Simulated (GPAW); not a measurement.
Li on a Na site in NaMoO2, Li K edge of atom 5, with 6 O at 2.33 Å (octahedral; the defect atom itself). Method: GPAW, PBE, excited-electron core hole (neutral cell), 16-atom cell with 6.4 Å between holes, 5×5×5 k points, dipole transitions, Gaussian full width 0.9 eV up to 4 eV, rising linearly to 3.5 eV at 25 eV.

```
Mo Li Na O
1.0
    -3.23355    1.86689   -5.21932
     3.23355    1.86689   -5.21932
     0.00000   -3.73378   -5.21932
Mo Li Na O
4 1 3 8
Direct
  0.00000 0.00000 0.00000
  0.50000 0.00000 0.50000
  0.00000 0.50000 0.50000
  0.50000 0.50000 0.00000
  0.50000 0.50000 0.50000
  0.00000 0.50000 0.00000
  0.50000 0.00000 0.00000
  0.00000 0.00000 0.50000
  0.26194 0.26194 0.26197
  0.75576 0.26867 0.75574
  0.26867 0.75576 0.75574
  0.75575 0.75575 0.26870
  0.73806 0.73806 0.73803
  0.24424 0.73133 0.24426
  0.73133 0.24424 0.24426
  0.24425 0.24425 0.73130
```

Energy from the lowest empty level; a common scale on which the isotropic spectrum has a mean of 1 over the first 20 eV.

```csv
E (eV),curve 1,curve 2
-2.0,0.00,0.00
-1.5,0.00,0.00
-1.0,0.00,0.00
-0.5,0.03,0.01
0.0,0.17,0.09
0.5,0.32,0.36
1.0,0.91,1.03
1.5,2.17,1.77
2.0,2.30,1.91
2.5,2.16,1.99
3.0,3.29,2.46
3.5,4.31,2.70
4.0,3.17,3.15
4.5,1.41,2.94
5.0,1.18,1.99
5.5,1.27,2.05
6.0,0.73,2.03
6.5,0.51,1.67
7.0,0.72,1.26
7.5,0.96,0.90
8.0,1.08,0.77
8.5,1.15,0.78
9.0,1.20,0.78
9.5,1.13,0.70
10.0,0.92,0.58
10.5,0.71,0.50
11.0,0.57,0.46
11.5,0.50,0.44
12.0,0.44,0.43
12.5,0.39,0.38
13.0,0.34,0.32
13.5,0.31,0.24
14.0,0.28,0.20
14.5,0.27,0.17
15.0,0.29,0.18
15.5,0.33,0.20
16.0,0.40,0.24
16.5,0.47,0.29
17.0,0.54,0.34
17.5,0.59,0.38
18.0,0.63,0.43
18.5,0.65,0.47
19.0,0.67,0.52
19.5,0.67,0.57
20.0,0.65,0.62
20.5,0.60,0.65
21.0,0.54,0.66
21.5,0.48,0.65
22.0,0.42,0.63
22.5,0.38,0.61
23.0,0.35,0.59
23.5,0.33,0.60
24.0,0.31,0.62
24.5,0.30,0.64
25.0,0.29,0.67
25.5,0.30,0.68
26.0,0.32,0.67
26.5,0.35,0.63
27.0,0.40,0.58
27.5,0.45,0.52
```

Q: The curves are for the electric vector along different Cartesian axes of the cell as given, for this one atom. Which is which?

Curve 1: along x (the other in-plane axis gives the same curve within 3 %), main maxima 1.8 eV (2.39), 3.5 eV (4.31) and 5.3 eV (1.33). Curve 2: along z, main maxima 4.2 eV (3.24), 5.7 eV (2.10) and 21.0 eV (0.66). A K edge sees empty p states on the absorber. Each direction probes the empty orbitals that point along it. The cell shows no gap over 0.35 eV; the host's own band filling, the defect's levels or the functional may be the cause. In so small a cell the defects form an ordered array, and no site is far from one.

What the underlying runs cost (GPAW, PBE, Na3LiMo4O8, 16 atoms, cutoff 450 eV), all on 4 MPI ranks of Arm Neoverse V1, shared host:

| run | k-mesh | spectrum's k-mesh | empty bands | core hole | wall time |
| --- | --- | --- | --- | --- | --- |
| SCF | 5×5×5 | – | – | – | 2.2 min |
| core-level spectrum | 4×4×4 | 5×5×5 | 110 | XCH | 5 min |

[Banner, clock and machine lines of the logs are left out without a mark of their own.]

[Logs are printed without paths, hosts, clocks, repeated set-up lines and the standing remarks that a program may print on its own settings, such as how far it seeks lower states.]

[Hosts, paths, dates, database ids (printed as entryN), source tags and the programs' standing remarks are cut or masked in the printed files.]

[Lists of maxima count a maximum above −3 eV only where it reaches 4 % of the highest in the window and stands out from its surroundings by 2 % of it (1.5 % where it reaches 55 %); shoulders and weaker maxima are passed over, and of the rest the first, up to two pre-edge ones and the few strongest are named.]
